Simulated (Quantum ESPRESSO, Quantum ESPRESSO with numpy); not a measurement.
# Strain and the band edges of CdSe, part 2 of 2

Aim: how do the band edges of CdSe move and split under small strains? The cell was relaxed beforehand at this level; its volume lies 6.0 % under that of the starting entry.

Quantum ESPRESSO 7.5; DFT LDA, scalar-relativistic, plane waves, GBRV ultrasoft pseudopotentials.

So far. Step 6 (Ground state of the strained cell: uniform, -1 %): The run ends at a pressure of 1.74 GPa. Step 8 (Ground state of the strained cell: along z, +1 %): The run ends at a pressure of -0.70 GPa.

## (10) Ground state of the strained cell: along z, -1 %

The same strain reversed: the difference of the two runs gives the linear term.

The cell differs from the one that the last finished run ended in (a 4.275 → 4.232 Å, b 4.275 → 4.232 Å, α 60.2 → 59.8°, β 60.2 → 59.8°, γ 59.7 → 60.3°).

Input file scf.in:

```
&CONTROL
  calculation = 'scf'
  prefix      = 'x'
  outdir      = './tmp'
  pseudo_dir  = './pseudo'
  tprnfor     = .true.
  tstress     = .true.
/
&SYSTEM
  ibrav       = 0
  nat         = 2
  ntyp        = 2
  ecutwfc     = 40.0
  ecutrho     = 240.0
  occupations = 'smearing'
  smearing    = 'gaussian'
  degauss     = 0.002
/
&ELECTRONS
  conv_thr         = 1.0d-10
  mixing_beta      = 0.7
  electron_maxstep = 100
/
ATOMIC_SPECIES
 Cd    112.4140  Cd.upf
 Se     78.9710  Se.upf
CELL_PARAMETERS angstrom
     0.000000000    3.007511480    2.977436365
     3.007511480    0.000000000    2.977436365
     3.007511480    3.007511480    0.000000000
ATOMIC_POSITIONS crystal
 Cd     0.000000000   0.000000000   0.000000000
 Se     0.750000000   0.750000000   0.750000000
K_POINTS automatic
 8 8 8 0 0 0
```

Started as:

```console
$ OMP_NUM_THREADS=1 mpirun -n 4 pw.x -nk 4 -in scf.in > scf.out
```

Log:

```text
[banner, memory and clock lines left out]
Program PWSCF v.7.5

     Message from routine setup:
     using ibrav=0 with symmetry is DISCOURAGED, use correct ibrav instead

     G-vector sticks info

     bravais-lattice index     =            0
     lattice parameter (alat)  =       7.9974  a.u.
     unit-cell volume          =     363.4826 (a.u.)^3
     number of atoms/cell      =            2
     number of atomic types    =            2
[...]
Computing stress (Cartesian axis) and pressure

     negative rho (up, down):  2.185E-02 0.000E+00
          total   stress  (Ry/bohr**3)                   (kbar)     P=        4.60
   0.00002733  -0.00000000   0.00000000            4.02       -0.00        0.00
   0.00000000   0.00002733  -0.00000000            0.00        4.02       -0.00
  -0.00000000  -0.00000000   0.00003924           -0.00       -0.00        5.77

     XML data file, charge density, pseudopotentials, collected wavefunctions
[key lines of the parts left out:]
!    total energy              =    -157.78630802 Ry
the Fermi energy is     5.6875 ev
convergence has been achieved in  11 iterations
```

The job ended after 11 s (4 MPI ranks of Arm Neoverse V1, shared host; peak memory 0.31 GiB; 42 s of CPU time).

The run ends at a pressure of 0.46 GPa.

## (11) Strained cell: along z, -1 %

Input file bands.in:

```
&CONTROL
  verbosity = 'high'
  calculation = 'bands'
  prefix      = 'x'
  outdir      = './tmp'
  pseudo_dir  = './pseudo'
/
&SYSTEM
  nbnd = 17
  ibrav       = 0
  nat         = 2
  ntyp        = 2
  ecutwfc     = 40.0
  ecutrho     = 240.0
  occupations = 'smearing'
  smearing    = 'gaussian'
  degauss     = 0.002
/
&ELECTRONS
  diago_full_acc = .true.
  diago_thr_init = 1.0d-9
  conv_thr         = 1.0d-10
  mixing_beta      = 0.7
  electron_maxstep = 100
/
ATOMIC_SPECIES
 Cd    112.4140  Cd.upf
 Se     78.9710  Se.upf
CELL_PARAMETERS angstrom
     0.000000000    3.007511480    2.977436365
     3.007511480    0.000000000    2.977436365
     3.007511480    3.007511480    0.000000000
ATOMIC_POSITIONS crystal
 Cd     0.000000000   0.000000000   0.000000000
 Se     0.750000000   0.750000000   0.750000000
K_POINTS crystal
 2
   0.000000000  0.000000000  0.000000000 1
   0.000000000  0.000000000  0.000000000 1
```

Started as:

```console
$ OMP_NUM_THREADS=1 mpirun -n 4 pw.x -nk 4 -in bands.in > bands.out
```

Log:

```text
[banner, memory and clock lines left out]
Program PWSCF v.7.5

     Atomic positions and unit cell read from directory:
     ./tmp/x.save/

     Message from routine setup:
     using ibrav=0 with symmetry is DISCOURAGED, use correct ibrav instead

     Message from routine divide_et_impera:
     suboptimal parallelization: some nodes have no k-points

     G-vector sticks info

     bravais-lattice index     =            0
     lattice parameter (alat)  =       7.9974  a.u.
     unit-cell volume          =     363.4826 (a.u.)^3
     number of atoms/cell      =            2
[...]
Davidson diagonalization with overlap

     Computing kpt #:     1  of     1 on this pool

     ethr =  1.00E-09,  avg # of iterations = 55.0

     End of band structure calculation

          k = 0.0000 0.0000 0.0000 (  1471 PWs)   bands (ev):

    -7.4040  -2.5251  -2.5251  -2.5204  -2.0946  -2.0905   5.5476   5.5476
     5.5808   5.9419  11.3269  11.3285  11.3285  15.1784  16.7561  16.9091
    17.4356

          k = 0.0000 0.0000 0.0000 (  1471 PWs)   bands (ev):

    -7.4040  -2.5251  -2.5251  -2.5204  -2.0946  -2.0905   5.5476   5.5476
     5.5808   5.9419  11.3269  11.3285  11.3285  15.1784  16.7561  16.9091
    17.4356

     XML data file, pseudopotentials, collected wavefunctions
```

Run time: 1.6 s. Hardware: 4 MPI ranks; peak memory 0.31 GiB; 6 s of CPU time.

From the highest filled level of the list; bands 1 to 9 are filled. Levels at the listed points:

| k1 | k2 | k3 | band 7 (eV) | band 8 (eV) | band 9 (eV) | band 10 (eV) | band 11 (eV) | band 12 (eV) |
| --- | --- | --- | --- | --- | --- | --- | --- | --- |
| 0 | 0 | 0 | -0.0332 | -0.0332 | 0 | 0.361 | 5.746 | 5.748 |
| 0 | 0 | 0 | -0.0332 | -0.0332 | 0 | 0.361 | 5.746 | 5.748 |

## (12) Ground state of the strained cell: shear along [111], +1 %

A shear along [111] gives the trigonal potential and C44. The ions follow it, since the sublattices can shift against each other.

The cell differs from the one that the last finished run ended in (a 4.232 → 4.296 Å, b 4.232 → 4.296 Å, c 4.253 → 4.296 Å, α 59.8 → 58.7°, β 59.8 → 58.7°, γ 60.3 → 58.7°).

Input file relax.in:

```
&CONTROL
  calculation   = 'relax'
  prefix        = 'x'
  outdir        = './tmp'
  pseudo_dir    = './pseudo'
  tprnfor       = .true.
  tstress       = .true.
  forc_conv_thr = 1.5d-04
  etot_conv_thr = 1.0d-06
  nstep         = 40
/
&SYSTEM
  ibrav       = 0
  nat         = 2
  ntyp        = 2
  ecutwfc     = 40.0
  ecutrho     = 240.0
  occupations = 'smearing'
  smearing    = 'gaussian'
  degauss     = 0.002
/
&ELECTRONS
  conv_thr         = 1.0d-10
  mixing_beta      = 0.7
  electron_maxstep = 100
/
&IONS
/
ATOMIC_SPECIES
 Cd    112.4140  Cd.upf
 Se     78.9710  Se.upf
CELL_PARAMETERS angstrom
     0.060150230    3.037586595    3.037586595
     3.037586595    0.060150230    3.037586595
     3.037586595    3.037586595    0.060150230
ATOMIC_POSITIONS crystal
 Cd     0.000000000   0.000000000   0.000000000
 Se     0.750000000   0.750000000   0.750000000
K_POINTS automatic
 8 8 8 0 0 0
```

Started as:

```console
$ OMP_NUM_THREADS=1 mpirun -n 4 pw.x -nk 4 -in relax.in > relax.out
```

Log:

```text
[banner, memory and clock lines left out]
Program PWSCF v.7.5

     Message from routine setup:
     using ibrav=0 with symmetry is DISCOURAGED, use correct ibrav instead

     G-vector sticks info

     bravais-lattice index     =            0
     lattice parameter (alat)  =       8.1187  a.u.
     unit-cell volume          =     367.0448 (a.u.)^3
     number of atoms/cell      =            2
     number of atomic types    =            2
[...]
bfgs converged in   6 scf cycles and   5 bfgs steps
     (criteria: energy <  1.0E-06 Ry, force <  1.5E-04 Ry/Bohr)

     End of BFGS Geometry Optimization

     Final energy             =    -157.7860561765 Ry

     File ./tmp/x.bfgs deleted, as requested
Begin final coordinates

ATOMIC_POSITIONS (crystal)
Cd              -0.0021161127       -0.0021161127       -0.0021161127
Se               0.7521161127        0.7521161127        0.7521161127
End final coordinates

     XML data file, charge density, pseudopotentials, collected wavefunctions
[key lines of the parts left out:]
!    total energy              =    -157.78605618 Ry
the Fermi energy is     5.6765 ev
convergence has been achieved in   6 iterations
```

It took 47 s on 4 MPI ranks; peak memory 0.31 GiB.

## (13) Strained cell: shear along [111], +1 %

Input file bands.in:

```
&CONTROL
  verbosity = 'high'
  calculation   = 'bands'
  prefix        = 'x'
  outdir        = './tmp'
  pseudo_dir    = './pseudo'
/
&SYSTEM
  nbnd = 17
  ibrav       = 0
  nat         = 2
  ntyp        = 2
  ecutwfc     = 40.0
  ecutrho     = 240.0
  occupations = 'smearing'
  smearing    = 'gaussian'
  degauss     = 0.002
/
&ELECTRONS
  diago_full_acc = .true.
  diago_thr_init = 1.0d-9
  conv_thr         = 1.0d-10
  mixing_beta      = 0.7
  electron_maxstep = 100
/
ATOMIC_SPECIES
 Cd    112.4140  Cd.upf
 Se     78.9710  Se.upf
CELL_PARAMETERS angstrom
     0.060150230    3.037586595    3.037586595
     3.037586595    0.060150230    3.037586595
     3.037586595    3.037586595    0.060150230
ATOMIC_POSITIONS crystal
 Cd    -0.002116113  -0.002116113  -0.002116113
 Se     0.752116113   0.752116113   0.752116113
K_POINTS crystal
 2
   0.000000000  0.000000000  0.000000000 1
   0.000000000  0.000000000  0.000000000 1
```

Started as:

```console
$ OMP_NUM_THREADS=1 mpirun -n 4 pw.x -nk 4 -in bands.in > bands.out
```

Log:

```text
[banner, memory and clock lines left out]
Program PWSCF v.7.5

     Atomic positions and unit cell read from directory:
     ./tmp/x.save/

     Message from routine setup:
     using ibrav=0 with symmetry is DISCOURAGED, use correct ibrav instead

     Message from routine divide_et_impera:
     suboptimal parallelization: some nodes have no k-points

     G-vector sticks info

     bravais-lattice index     =            0
     lattice parameter (alat)  =       8.1187  a.u.
     unit-cell volume          =     367.0448 (a.u.)^3
     number of atoms/cell      =            2
[...]
Davidson diagonalization with overlap

     Computing kpt #:     1  of     1 on this pool

     ethr =  1.00E-09,  avg # of iterations = 60.0

     End of band structure calculation

          k = 0.0000 0.0000 0.0000 (  1549 PWs)   bands (ev):

    -7.4683  -2.6223  -2.6035  -2.6035  -2.1919  -2.1919   5.3280   5.4791
     5.4791   5.7887  10.9953  11.3222  11.3222  15.0166  16.6806  16.6806
    17.2740

          k = 0.0000 0.0000 0.0000 (  1549 PWs)   bands (ev):

    -7.4683  -2.6223  -2.6035  -2.6035  -2.1919  -2.1919   5.3280   5.4791
     5.4791   5.7887  10.9953  11.3222  11.3222  15.0166  16.6806  16.6806
    17.2740

     XML data file, pseudopotentials, collected wavefunctions
```

Run time: 1.6 s. Hardware: 4 MPI ranks; peak memory 0.31 GiB; 6.2 s of CPU time.

From the highest filled level of the list; bands 1 to 9 are filled. Levels at the listed points:

| k1 | k2 | k3 | band 7 (eV) | band 8 (eV) | band 9 (eV) | band 10 (eV) | band 11 (eV) | band 12 (eV) |
| --- | --- | --- | --- | --- | --- | --- | --- | --- |
| 0 | 0 | 0 | -0.1512 | 0 | 0 | 0.3096 | 5.516 | 5.843 |
| 0 | 0 | 0 | -0.1512 | 0 | 0 | 0.3096 | 5.516 | 5.843 |

## (14) Ground state of the strained cell: shear along [111], -1 %

The opposite sign, so that central differences cancel the even orders.

The cell differs from the one that the last finished run ended in (a 4.296 → 4.211 Å, b 4.296 → 4.211 Å, c 4.296 → 4.211 Å, α 58.7 → 61.3°, β 58.7 → 61.3°, γ 58.7 → 61.3°).

Changes to relax.in since step 12:

```diff
@@ -32,5 +32,5 @@
 CELL_PARAMETERS angstrom
-     0.060150230    3.037586595    3.037586595
-     3.037586595    0.060150230    3.037586595
-     3.037586595    3.037586595    0.060150230
+    -0.060150230    2.977436365    2.977436365
+     2.977436365   -0.060150230    2.977436365
+     2.977436365    2.977436365   -0.060150230
 ATOMIC_POSITIONS crystal
```

Started as:

```console
$ OMP_NUM_THREADS=1 mpirun -n 4 pw.x -nk 4 -in relax.in > relax.out
```

Log:

```text
[banner, memory and clock lines left out]
Program PWSCF v.7.5

     Message from routine setup:
     using ibrav=0 with symmetry is DISCOURAGED, use correct ibrav instead

     G-vector sticks info

     bravais-lattice index     =            0
     lattice parameter (alat)  =       7.9579  a.u.
     unit-cell volume          =     367.0433 (a.u.)^3
     number of atoms/cell      =            2
     number of atomic types    =            2
[...]
bfgs converged in   6 scf cycles and   5 bfgs steps
     (criteria: energy <  1.0E-06 Ry, force <  1.5E-04 Ry/Bohr)

     End of BFGS Geometry Optimization

     Final energy             =    -157.7860672671 Ry

     File ./tmp/x.bfgs deleted, as requested
Begin final coordinates

ATOMIC_POSITIONS (crystal)
Cd               0.0022678093        0.0022678093        0.0022678093
Se               0.7477321907        0.7477321907        0.7477321907
End final coordinates

     XML data file, charge density, pseudopotentials, collected wavefunctions
[key lines of the parts left out:]
!    total energy              =    -157.78606727 Ry
the Fermi energy is     5.6407 ev
convergence has been achieved in   5 iterations
```

Wall time 47 s (4 MPI ranks); peak memory 0.31 GiB; 3.1 min of CPU time.

The relaxation ends 3.0 meV an atom lower, with a largest force of 4.4e-5 eV/Å.

## (15) Strained cell: shear along [111], -1 %

Changes to bands.in since step 13:

```diff
@@ -29,8 +29,8 @@
 CELL_PARAMETERS angstrom
-     0.060150230    3.037586595    3.037586595
-     3.037586595    0.060150230    3.037586595
-     3.037586595    3.037586595    0.060150230
+    -0.060150230    2.977436365    2.977436365
+     2.977436365   -0.060150230    2.977436365
+     2.977436365    2.977436365   -0.060150230
 ATOMIC_POSITIONS crystal
- Cd    -0.002116113  -0.002116113  -0.002116113
- Se     0.752116113   0.752116113   0.752116113
+ Cd     0.002267809   0.002267809   0.002267809
+ Se     0.747732191   0.747732191   0.747732191
 K_POINTS crystal
```

Started as:

```console
$ OMP_NUM_THREADS=1 mpirun -n 4 pw.x -nk 4 -in bands.in > bands.out
```

Log:

```text
[banner, memory and clock lines left out]
Program PWSCF v.7.5

     Atomic positions and unit cell read from directory:
     ./tmp/x.save/

     Message from routine setup:
     using ibrav=0 with symmetry is DISCOURAGED, use correct ibrav instead

     Message from routine divide_et_impera:
     suboptimal parallelization: some nodes have no k-points

     G-vector sticks info

     bravais-lattice index     =            0
     lattice parameter (alat)  =       7.9579  a.u.
     unit-cell volume          =     367.0433 (a.u.)^3
     number of atoms/cell      =            2
[...]
Davidson diagonalization with overlap

     Computing kpt #:     1  of     1 on this pool

     ethr =  1.00E-09,  avg # of iterations = 70.0

     End of band structure calculation

          k = 0.0000 0.0000 0.0000 (  1555 PWs)   bands (ev):

    -7.4683  -2.6162  -2.6162  -2.5966  -2.1918  -2.1918   5.3878   5.3878
     5.5063   5.7934  11.0935  11.0935  11.4525  15.0171  16.6789  16.6789
    17.3203

          k = 0.0000 0.0000 0.0000 (  1555 PWs)   bands (ev):

    -7.4683  -2.6162  -2.6162  -2.5966  -2.1918  -2.1918   5.3878   5.3878
     5.5063   5.7934  11.0935  11.0935  11.4525  15.0171  16.6789  16.6789
    17.3203

     XML data file, pseudopotentials, collected wavefunctions
```

Elapsed: 1.7 s, on 4 MPI ranks; peak memory 0.31 GiB.

From the highest filled level of the list; bands 1 to 9 are filled. Levels at the listed points:

| k1 | k2 | k3 | band 7 (eV) | band 8 (eV) | band 9 (eV) | band 10 (eV) | band 11 (eV) | band 12 (eV) |
| --- | --- | --- | --- | --- | --- | --- | --- | --- |
| 0 | 0 | 0 | -0.1185 | -0.1185 | 0 | 0.2871 | 5.587 | 5.587 |
| 0 | 0 | 0 | -0.1185 | -0.1185 | 0 | 0.2871 | 5.587 | 5.587 |

## (16) Deformation potentials

Levels of different cells share no zero. Differences between bands need none; single edges are taken against the potential at the nuclei.

This step: DFT LDA, scalar-relativistic, plane waves, GBRV ultrasoft pseudopotentials (Quantum ESPRESSO with numpy post-processing).

Numbers from this step:

| Item | Value |
| --- | --- |
| bulk modulus | 58.3 GPa |
| conduction volume potential | -3.959 eV, from the electrostatic potential at the nuclei |
| valence volume potential | -2.04 eV, from the electrostatic potential at the nuclei |
| C11 | 70.4 GPa |
| C12 | 52 GPa |
| C44 | 23.8 GPa |
| shear deformation potential b | -1.113 eV (Bir-Pikus, valence band at Γ) |
| shear deformation potential d | -2.595 eV (Bir-Pikus, valence band at Γ) |
| effective acoustic potentials | 3.96, 5.02 eV, electrons and holes, as the scattering model takes them: the volume part, with a shear part where a uniaxial potential or b and d were obtained; below cubic symmetry the r.m.s. over the strain directions that were run, each counted once |
| volume deformation potential of the gap | -1.919 eV, dE_gap/dlnV |
| pressure coefficient of the gap | 32.9 meV/GPa |

Central differences at +-0.01; hydro per unit volume strain; trig: xy = yz = xz; mean over a degenerate set; potential at the nuclei: smooth potential under a Gaussian of 0.2 Å, mean over atoms; neither reference gives absolute potentials. Deformation, by row:

| strain | band | point | kx (Å⁻¹) | ky (Å⁻¹) | kz (Å⁻¹) | dE/d(strain), from the electrostatic potential at the nuclei (eV) | the same from the deepest semicore band (eV) | lowest branch less the mean (eV) | highest branch less the mean (eV) |
| --- | --- | --- | --- | --- | --- | --- | --- | --- | --- |
| hydro | conduction | Γ | 0 | 0 | 0 | -3.959 | - | - | - |
| hydro | valence | Γ | 0 | 0 | 0 | -2.04 | - | 0 | 0 |
| zz | conduction | Γ | 0 | 0 | 0 | -3.957 | - | - | - |
| zz | valence | Γ | 0 | 0 | 0 | -2.038 | - | -2.226 | 1.113 |
| trig | conduction | Γ | 0 | 0 | 0 | -0.229 | - | - | - |
| trig | valence | Γ | 0 | 0 | 0 | 0.075 | - | -8.989 | 4.494 |

One per cent more volume, by uniform scaling, moves the gap of 0.36 eV by -19 meV.

## (17) Outcome

| Quantity | Value |
| --- | --- |
| bulk modulus | 58.3 GPa |
| conduction volume potential | -3.959 eV, from the electrostatic potential at the nuclei |
| valence volume potential | -2.04 eV, from the electrostatic potential at the nuclei |
| C11 | 70.4 GPa |
| C12 | 52 GPa |
| C44 | 23.8 GPa |
| shear deformation potential b | -1.113 eV (Bir-Pikus, valence band at Γ) |
| shear deformation potential d | -2.595 eV (Bir-Pikus, valence band at Γ) |
| effective acoustic potentials | 3.96, 5.02 eV, electrons and holes, as the scattering model takes them: the volume part, with a shear part where a uniaxial potential or b and d were obtained; below cubic symmetry the r.m.s. over the strain directions that were run, each counted once |
| volume deformation potential of the gap | -1.919 eV, dE_gap/dlnV |
| pressure coefficient of the gap | 32.9 meV/GPa |

In words: The gap changes by -1.92 eV per unit of uniform volume strain, and by 33 meV per GPa of hydrostatic pressure. Uniform shrinking of the cell opens the gap. Differences between bands need no reference. Shifts of a single edge depend on the reference, and the one used here is not absolute. Spin–orbit coupling is left out, which can shift and split bands of the heavier elements.

[Launcher and loader lines and one remark on files are left out of these logs.]

[Logs are printed without paths, hosts, clocks, repeated set-up lines and the standing remarks that a program may print on its own settings, such as how far it seeks lower states.]

[Hosts, paths, dates, database ids (printed as entryN), source tags and the programs' standing remarks are cut or masked in the printed files.]
